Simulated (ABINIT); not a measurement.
# B2O3 (Cmc2_1): bands and cutoff in G0W0 with ABINIT

What does each rung of G0W0 on B2O3 (Cmc2_1) cost, and what does it buy?

Main program and level: ABINIT 10.8.3; PBEsol and many-body steps on it, plane waves.

### Step 1. The starting structure

It takes space group Cmc2_1 (No. 36, orthorhombic). The conventional cell has a = 7.817 Å, b = 4.618 Å, c = 4.133 Å, α = 90.00°, β = 90.00°, γ = 90.00°. Nearest to B lie 4 O at 1.38 to 1.51 Å. Nearest to O lie 2 B at 1.38 Å. Nearest to O lie 3 B at 1.50 to 1.51 Å. Farther neighbours and most contacts between anions are not listed.

The cell and positions are those that the Materials Project relaxed with its own functionals (PBE, PBE+U or r2SCAN), kept fixed.

### Step 2. Empty states on the mesh, 3×3×2 mesh, 402 bands

This step: ABINIT 10.8.3; DFT, PBEsol, plane waves, norm-conserving pseudopotentials.

The sums over transitions need many empty states on a uniform mesh; this step solves for them.

run.abi

```
acell 3*1.0 Angstrom
rprim 
  3.908652957500 -2.309224812200 0.000000000000
  3.908652957500 2.309224812200 0.000000000000
  0.000000000000 0.000000000000 4.133428500000
ntypat 2
znucl 5 8
natom 10
typat 1 1 1 1 2 2 2 2 2 2
xred 
  0.324448730000 0.005559930000 0.432205470000
  0.675551270000 0.994440070000 0.932205470000
  0.005559930000 0.324448730000 0.932205470000
  0.994440070000 0.675551270000 0.432205470000
  0.245118930000 0.754881070000 0.499814370000
  0.754881070000 0.245118930000 0.999814370000
  0.660523020000 0.921122190000 0.581586350000
  0.339476980000 0.078877810000 0.081586350000
  0.921122190000 0.660523020000 0.081586350000
  0.078877810000 0.339476980000 0.581586350000
pp_dirpath "pseudos"
pseudos "B.upf, O.upf"
ecut 36
ngkpt 3 3 2
nshiftk 1
shiftk 0 0 0
kptopt 1
chksymbreak 0
iscf -2
irdden 1
istwfk *1
nband 402
nbdbuf 36
tolwfr 1e-09
nstep 60
prtvol 0
indata_prefix "in"
outdata_prefix "out"
tmpdata_prefix "tmp"
```

The run is started by

```console
> OMP_NUM_THREADS=1 mpirun -n 4 abinit run.abi > log
```

Numbers of over 12 decimals in the logs are rounded to 6 here.

Output:

```text
.Version 10.8.3 of ABINIT. v10.8.2 released Aug 2026.

 Symmetries : space group Cm c 2_1 (# 36); Bravais oC (1-face-center ortho.)
[... echo of the input left out ...]
== DATASET  1 ==================================================================
-   mpi_nproc: 4, omp_nthreads: 1 (-1 if OMP is not activated)

--- !DatasetInfo
iteration_state: {dtset: 1, }
dimensions: {natom: 10, nkpt: 8, mband: 402, nsppol: 1, nspinor: 1, nspden: 1, mpw: 5220, }
cutoff_energies: {ecut:  36.0, pawecutdg:  -1.0, }
[...]
5.79216    5.80894    5.81562    5.83278    5.84222    5.84795    5.84982    5.86710
   5.89509    5.90964    5.92326    5.93379    5.95590    5.98018    5.99420    6.00505
   6.02057    6.04142
 prteigrs : prtvol=0 or 1, do not print more k-points.

== END DATASET(S) ==============================================================
================================================================================

 -outvars: echo values of variables after computation  --------
            nband         402
             nkpt           8
          spgroup          36
 [... the other variables as echoed above ...]

 Calculation completed.
```

The job ended after 4 min (4 MPI ranks of Arm Neoverse V2, shared host; peak memory 0.63 GiB; 16 min of CPU time).

This step gave:

```yaml
gap: 8.555 eV
k_of_the_valence_top: 0, 0, 0.5
k_of_the_conduction_bottom: 0, 0, 0
least_direct_gap: 8.796 eV
k_points_computed: 8
lowest_point_of_the_top_converged_band_above_the_valence_top: 149.5421 eV
```

On this mesh the gap is 8.555 eV.

The density comes from a self-consistent run that is not shown.

### Step 3. Screening, 3×3×2 mesh, 91 bands, screening to 68.6 eV

The RPA dielectric matrix is built and inverted for each q.

This step: RPA screening on PBEsol, plane waves, norm-conserving pseudopotentials.

run.abi: that of step 2 with these lines changed.

```diff
@@ -28,10 +28,11 @@
 chksymbreak 0
-iscf -2
-irdden 1
 istwfk *1
-nband 402
-nbdbuf 36
-tolwfr 1e-09
-nstep 60
-prtvol 0
+occopt 1
+irdwfk 1
+optdriver 3
+nband 91
+ecuteps 2.52
+inclvkb 2
+awtr 1
+symchi 1
 indata_prefix "in"
```

Output:

```text
.Version 10.8.3 of ABINIT. v10.8.2 released Aug 2026.

 Symmetries : space group Cm c 2_1 (# 36); Bravais oC (1-face-center ortho.)
[... echo of the input left out ...]
== DATASET  1 ==================================================================
-   mpi_nproc: 4, omp_nthreads: 1 (-1 if OMP is not activated)

--- !DatasetInfo
iteration_state: {dtset: 1, }
dimensions: {natom: 10, nkpt: 8, mband: 91, nsppol: 1, nspinor: 1, nspden: 1, mpw: 5220, }
cutoff_energies: {ecut:  36.0, pawecutdg:  -1.0, }
electrons: {nelect:   4.80000000E+01, charge:   0.00000000E+00, occopt:   1.00000000E+00, tsmear:   1.00000000E-02, }

 SCREENING: Calculation of the susceptibility and dielectric matrices

 Based on a program developped by R.W. Godby, V. Olevano, G. Onida, and L. Reining.
 Incorporated in ABINIT by V. Olevano, G.-M. Rignanese, and M. Torrent.
.Using double precision arithmetic ; gwpc =  8

[... cell and pseudopotentials left out ...]
--------------------------------------------------------------------------------

 ==== K-mesh for the wavefunctions ====
 Number of points in the irreducible wedge :     8
[... list of points left out ...]
 Together with  4 symmetry operations and time-reversal symmetry
 yields    18 points in the full Brillouin Zone.

 ==== Q-mesh for the screening function ====
 Number of points in the irreducible wedge :     8
[... list of points left out ...]
 Together with  4 symmetry operations and time-reversal symmetry
 yields    18 points in the full Brillouin Zone.

 setmesh: FFT mesh size selected  =    32x   32x   30
          total number of points  =        30720

 vcoul_init : cutoff-mode = AUXILIARY_FUNCTION
 q-points for optical limit:   1
     1)      0.000010    0.000020    0.000030

- screening: taking advantage of time-reversal symmetry
- Maximum band index for partially occupied states nbvw = 24
- Remaining bands to be divided among processors   nbcw = 67
- Number of bands treated by each node ~16

 Number of electrons calculated from density =   48.0000; Expected =   48.0000
 average of density, n =  0.095326
 r_s =    1.3580
 omega_plasma =   29.7825 [eV]

 calculating chi0 at frequencies [eV] :
  1    0.000000E+00    0.000000E+00
  2    0.000000E+00    2.978249E+01

--------------------------------------------------------------------------------
  q-point number  1        q = ( 0.000000, 0.000000, 0.000000) [r.l.u.]
--------------------------------------------------------------------------------
[... chi0 elements left out ...]
 For q-point:  0.000010 0.000020 0.000030
  dielectric constant =   2.9334
  dielectric constant without local fields =   3.0716

  Average fulfillment of the sum rule on Im[epsilon] for q-point    1 :     50.35  [%]
[... wings left out ...]
  q-point number  2        q = ( 0.333333, 0.000000, 0.000000) [r.l.u.]
--------------------------------------------------------------------------------
[... chi0 elements left out ...]
  Average fulfillment of the sum rule on Im[epsilon] for q-point    2 :     61.00  [%]

 [... 6 further q-points ...]
```

Elapsed: 33 s, on 4 MPI ranks; peak memory 1.1 GiB; 2.2 min of CPU time.

Numbers from this step:

```yaml
eps_infinity_with_local_fields_on_this_mesh_along_the_program_s_q_direction: 2.933
the_same_without_local_fields: 3.072
plasma_frequency: 29.78 eV
plane_waves_in_the_screening_matrix: 91
```

Local fields lower ε∞ by 4 %. On a Γ-centred mesh this coarse the value itself is usually too large, while a short band sum pulls it down.

### Step 4. 91 bands, 68.6 eV

The self-energy is evaluated for the states that the input lists, and the levels follow from it, in one-shot runs by the linearised quasiparticle equation.

This step: G0W0 on PBEsol, plane waves, norm-conserving pseudopotentials.

run.abi: that of step 3 with these lines changed.

```diff
@@ -31,8 +31,17 @@
 irdwfk 1
-optdriver 3
+optdriver 4
 nband 91
+gwcalctyp 0
+ecutsigx 36
+symsigma 1
+nkptgw 2
+kptgw 
+  0.0000000000 0.0000000000 0.5000000000
+  0.0000000000 0.0000000000 0.0000000000
+bdgw 
+  23 26
+  23 26
 ecuteps 2.52
-inclvkb 2
-awtr 1
-symchi 1
+irdscr 1
+ppmodel 1
 indata_prefix "in"
```

Output:

```text
.Version 10.8.3 of ABINIT. v10.8.2 released Aug 2026.

 Symmetries : space group Cm c 2_1 (# 36); Bravais oC (1-face-center ortho.)
[... echo of the input left out ...]
== DATASET  1 ==================================================================
-   mpi_nproc: 4, omp_nthreads: 1 (-1 if OMP is not activated)

--- !DatasetInfo
iteration_state: {dtset: 1, }
dimensions: {natom: 10, nkpt: 8, mband: 91, nsppol: 1, nspinor: 1, nspden: 1, mpw: 5220, }
cutoff_energies: {ecut:  36.0, pawecutdg:  -1.0, }
electrons: {nelect:   4.80000000E+01, charge:   0.00000000E+00, occopt:   1.00000000E+00, tsmear:   1.00000000E-02, }

 SIGMA: Calculation of the GW corrections

 Based on a program developped by R.W. Godby, V. Olevano, G. Onida, and L. Reining.
 Incorporated in ABINIT by V. Olevano, G.-M. Rignanese, and M. Torrent.
.Using double precision arithmetic ; gwpc =  8

[... cell and pseudopotentials left out ...]
--------------------------------------------------------------------------------

 ==== K-mesh for the wavefunctions ====
 Number of points in the irreducible wedge :     8
[... list of points left out ...]
 Together with  4 symmetry operations and time-reversal symmetry
 yields    18 points in the full Brillouin Zone.

 ==== Q-mesh for screening function ====
 Number of points in the irreducible wedge :     8
[... list of points left out ...]
 Together with  4 symmetry operations and time-reversal symmetry
 yields    18 points in the full Brillouin Zone.

 vcoul_init : cutoff-mode = AUXILIARY_FUNCTION
 q-points for optical limit:   1
     1)      0.000010    0.000020    0.000030
 setmesh: FFT mesh size selected  =    54x   54x   48
          total number of points  =       139968

 Number of electrons calculated from density =   48.0000; Expected =   48.0000
 average of density, n =  0.095326
 r_s =    1.3580
 omega_plasma =   29.7825 [eV]

 === KS Band Gaps ===
  >>>> For spin  1
   Minimum direct gap =   8.7955 [eV], located at k-point      :   0.0000  0.0000  0.0000
   Fundamental gap    =   8.5549 [eV], Top of valence bands at :   0.0000  0.0000  0.5000
                                       Bottom of conduction at :   0.0000  0.0000  0.0000
 SIGMA fundamental parameters:
 PLASMON POLE MODEL  1
 number of plane-waves for SigmaX                 5217
 number of plane-waves for SigmaC and W             91
 number of plane-waves for wavefunctions          5217
 number of bands                                    91
 number of independent spin polarizations            1
 number of spinorial components                      1
 number of k-points in IBZ                           8
 number of q-points in IBZ                           8
 number of symmetry operations                       4
 number of k-points in BZ                           18
 number of q-points in BZ                           18
 number of frequencies for dSigma/dE                 9
 frequency step for dSigma/dE [eV]                0.25
 number of omega for Sigma on real axis              0
 max omega for Sigma on real axis  [eV]           0.00
 zcut for avoiding poles [eV]                     0.10

 EPSILON^-1 parameters (SCR file):
 dimension of the eps^-1 matrix on file             91
 dimension of the eps^-1 matrix used                91
 number of plane-waves for wavefunctions          5217
 number of bands                                    91
 number of q-points in IBZ                           8
 number of frequencies                               2
 number of real frequencies                          1
 number of imag frequencies                          1

 matrix elements of self-energy operator (all in [eV])

 Perturbative Calculation

--- !SelfEnergy_ee
iteration_state: {dtset: 1, }
kpoint     : [   0.000,    0.000,    0.500, ]
spin       : 1
KS_gap     :    8.934
QP_gap     :   12.228
Delta_QP_KS:    3.294
data: !SigmaeeData |
     Band     E0 <VxcDFT>   SigX SigC(E0)      Z dSigC/dE  Sig(E)    E-E0       E
       23   3.071 -20.366 -26.306   4.605   0.835  -0.197 -21.481  -1.115   1.955
       24   3.071 -20.365 -26.306   4.605   0.835  -0.197 -21.481  -1.115   1.955
       25  12.004 -13.974  -7.476  -3.977   0.865  -0.157 -11.795   2.179  14.183
       26  12.004 -13.974  -7.476  -3.977   0.865  -0.157 -11.795   2.179  14.183

--- !SelfEnergy_ee
iteration_state: {dtset: 1, }
kpoint     : [   0.000,    0.000,    0.000, ]
spin       : 1
KS_gap     :    8.796
QP_gap     :   11.310
Delta_QP_KS:    2.514
data: !SigmaeeData |
     Band     E0 <VxcDFT>   SigX SigC(E0)      Z dSigC/dE  Sig(E)    E-E0       E
       23   2.811 -19.789 -25.793   4.570   0.836  -0.196 -20.988  -1.199   1.612
       24   2.830 -20.117 -25.799   4.396   0.836  -0.195 -21.193  -1.076   1.754
       25  11.626 -12.858  -7.486  -3.725   0.873  -0.146 -11.420   1.438  13.064
       26  12.200 -13.065  -6.778  -3.709   0.868  -0.152 -10.827   2.238  14.438

== END DATASET(S) ==============================================================
================================================================================

 -outvars: echo values of variables after computation  --------
           etotal      0.0000000000E+00
            nband          91
             nkpt           8
          spgroup          36
 [... the other variables as echoed above ...]

 Calculation completed.
```

It took 3.8 s on 4 MPI ranks; peak memory 0.64 GiB.

This step gave:

| Property | Result |
| --- | --- |
| G0W0 gap on the points computed | 11.11 eV |
| starting gap on the mesh | 8.555 eV |
| k of the valence top | 0, 0, 0.5 |
| k of the conduction bottom | 0, 0, 0 |
| Z at the valence top | 0.835 |
| Z at the conduction bottom | 0.873 |
| least direct G0W0 gap on the computed points | 11.31 eV |

The gap on the mesh goes from 8.55 eV to 11.11 eV, a correction of +2.55 eV.

### Step 5. Screening, 3×3×2 mesh, 127 bands, screening to 90.6 eV

This step: RPA screening on PBEsol, plane waves, norm-conserving pseudopotentials.

run.abi: that of step 4 with these lines changed.

```diff
@@ -31,17 +31,8 @@
 irdwfk 1
-optdriver 4
-nband 91
-gwcalctyp 0
-ecutsigx 36
-symsigma 1
-nkptgw 2
-kptgw 
-  0.0000000000 0.0000000000 0.5000000000
-  0.0000000000 0.0000000000 0.0000000000
-bdgw 
-  23 26
-  23 26
-ecuteps 2.52
-irdscr 1
-ppmodel 1
+optdriver 3
+nband 127
+ecuteps 3.33
+inclvkb 2
+awtr 1
+symchi 1
 indata_prefix "in"
```

Output:

```text
.Version 10.8.3 of ABINIT. v10.8.2 released Aug 2026.

 Symmetries : space group Cm c 2_1 (# 36); Bravais oC (1-face-center ortho.)
[... echo of the input left out ...]
== DATASET  1 ==================================================================
-   mpi_nproc: 4, omp_nthreads: 1 (-1 if OMP is not activated)

--- !DatasetInfo
iteration_state: {dtset: 1, }
dimensions: {natom: 10, nkpt: 8, mband: 127, nsppol: 1, nspinor: 1, nspden: 1, mpw: 5220, }
cutoff_energies: {ecut:  36.0, pawecutdg:  -1.0, }
electrons: {nelect:   4.80000000E+01, charge:   0.00000000E+00, occopt:   1.00000000E+00, tsmear:   1.00000000E-02, }

 SCREENING: Calculation of the susceptibility and dielectric matrices

 Based on a program developped by R.W. Godby, V. Olevano, G. Onida, and L. Reining.
 Incorporated in ABINIT by V. Olevano, G.-M. Rignanese, and M. Torrent.
.Using double precision arithmetic ; gwpc =  8

[... cell and pseudopotentials left out ...]
--------------------------------------------------------------------------------

 ==== K-mesh for the wavefunctions ====
 Number of points in the irreducible wedge :     8
[... list of points left out ...]
 Together with  4 symmetry operations and time-reversal symmetry
 yields    18 points in the full Brillouin Zone.

 ==== Q-mesh for the screening function ====
 Number of points in the irreducible wedge :     8
[... list of points left out ...]
 Together with  4 symmetry operations and time-reversal symmetry
 yields    18 points in the full Brillouin Zone.

 setmesh: FFT mesh size selected  =    36x   36x   30
          total number of points  =        38880

 vcoul_init : cutoff-mode = AUXILIARY_FUNCTION
 q-points for optical limit:   1
     1)      0.000010    0.000020    0.000030

- screening: taking advantage of time-reversal symmetry
- Maximum band index for partially occupied states nbvw = 24
- Remaining bands to be divided among processors   nbcw = 103
- Number of bands treated by each node ~25

 Number of electrons calculated from density =   48.0000; Expected =   48.0000
 average of density, n =  0.095326
 r_s =    1.3580
 omega_plasma =   29.7825 [eV]

 calculating chi0 at frequencies [eV] :
  1    0.000000E+00    0.000000E+00
  2    0.000000E+00    2.978249E+01

--------------------------------------------------------------------------------
  q-point number  1        q = ( 0.000000, 0.000000, 0.000000) [r.l.u.]
--------------------------------------------------------------------------------
[... chi0 elements left out ...]
 For q-point:  0.000010 0.000020 0.000030
  dielectric constant =   2.9346
  dielectric constant without local fields =   3.0887

  Average fulfillment of the sum rule on Im[epsilon] for q-point    1 :     62.09  [%]
[... wings left out ...]
  q-point number  2        q = ( 0.333333, 0.000000, 0.000000) [r.l.u.]
--------------------------------------------------------------------------------
[... chi0 elements left out ...]
  Average fulfillment of the sum rule on Im[epsilon] for q-point    2 :     70.43  [%]

 [... 6 further q-points ...]
```

The job ended after 53 s (4 MPI ranks; peak memory 1.5 GiB; 3.6 min of CPU time).

Numbers from this step:

* ε∞ with local fields, on this mesh, along the program's q direction: 2.935
* the same without local fields: 3.089
* plasma frequency: 29.78 eV
* plane waves in the screening matrix: 151

[end of part 1 of 2]

[Paths, hosts, dates, memory and timing lines, banners, echoed tables and standing remarks are left out of the program output.]

[Logs are printed without paths, hosts, clocks, repeated set-up lines and the standing remarks that a program may print on its own settings, such as how far it seeks lower states.]

[Runs of the session that timed out or met a known fault of the program may be left out.]

[Hosts, paths, dates, database ids (printed as entryN), source tags and the programs' standing remarks are cut or masked in the printed files.]

[G0W0 gaps are taken among the corrected bands and points alone; a level outside them can change the order at an edge.]

[Where the unnamed code stands beside ABINIT at settings called matched, ABINIT's density can come from a denser mesh and the files from another edition; pairs whose starting gaps differed by over 0.03 eV were left out, so agreement reads better than it is.]
